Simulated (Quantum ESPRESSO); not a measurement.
Some values are withheld and marked by numbers in brackets.

```
! title: Li3ClO (Pm-3m): modes at Γ and the response to a field
! method: DFT LDA, scalar-relativistic, plane waves, PseudoDojo norm-conserving pseudopotentials
! program: Quantum ESPRESSO 7.5
! settings of one run: cutoff 92 Ry, 8×8×8 k-mesh, fixed occupations, response threshold 1.00e-18, field response on, q point (0, 0, 0)
! notes: These are harmonic frequencies at zero temperature: anharmonic shifts and linewidths and thermal expansion are left out. The structure comes from a database and need not be the phase that is stable at ambient conditions.
! space group after relaxation: Pm-3m
! volume per atom: 10.7 Å³
! gap on the k-mesh: 4.70 eV
! highest optical zone-centre mode (no LO-TO term): 597.8 cm⁻¹
! lowest optical zone-centre mode: 159.3 cm⁻¹
! highest mode moved by the LO-TO term: [1]
! mean high-frequency dielectric constant: 3.29
! largest Born charge in size (third of the trace): 2.07 e
! mean static dielectric constant: 15.1
! imaginary optical modes at the zone centre (no q mesh in this session): none
CELL_PARAMETERS angstrom
3.76902 0.00000 0.00000
0.00000 3.76902 0.00000
0.00000 0.00000 3.76902
ATOMIC_POSITIONS crystal
Li 0.00000 0.50000 0.50000
Li 0.50000 0.00000 0.50000
Li 0.50000 0.50000 0.00000
Cl 0.00000 0.00000 0.00000
O 0.50000 0.50000 0.50000
```

**Question.** What are the withheld values?

[1] highest mode moved by the LO-TO term (Li3ClO): 686.3 cm⁻¹. Along the directions run, the highest mode that the macroscopic field moves lies at 686 cm⁻¹.

Measured cost of this study's runs, whether or not they are used above (LDA, Li3ClO, 5 atoms), on shared hosts:

| program | run | k-mesh | cutoff | hardware | runs | wall time |
| --- | --- | --- | --- | --- | --- | --- |
| Quantum ESPRESSO's pw.x | SCF | 6×6×6 | 92 Ry | 4 MPI ranks of Arm Neoverse V1 | 1 | 8.5 s |
| Quantum ESPRESSO's pw.x | cell relaxation | 6×6×6 | 110 Ry | 4 MPI ranks of Arm Neoverse V1 | 1 | 58 s |
| Quantum ESPRESSO's pw.x | SCF | 8×8×8 | 92 Ry | 4 MPI ranks of Arm Neoverse V1 | 1 | 16 s |
| Quantum ESPRESSO's ph.x | phonons by linear response | 8×8×8 | 92 Ry | 4 MPI ranks of Arm Neoverse V1 | 1 | 8 min |
| Quantum ESPRESSO's dynmat.x | zone-centre modes, IR and Raman | 8×8×8 | 92 Ry | 1 thread of Arm Neoverse V1 | 3 | 0.45 s each |
| Quantum ESPRESSO's dynmat.x | zone-centre modes, IR and Raman (altered settings) | 8×8×8 | 92 Ry | 1 thread of Arm Neoverse V1 | 1 | 0.45 s |

Each time is that of one step. Some steps read the files of earlier runs, which need not all be listed here.

[Host names and launcher messages were left out of these logs when they were recorded.]

[Logs are printed without paths, hosts, clocks, repeated set-up lines and the standing remarks that a program may print on its own settings, such as how far it seeks lower states.]

[Hosts, paths, dates, database ids (printed as entryN), source tags and the programs' standing remarks are cut or masked in the printed files.]
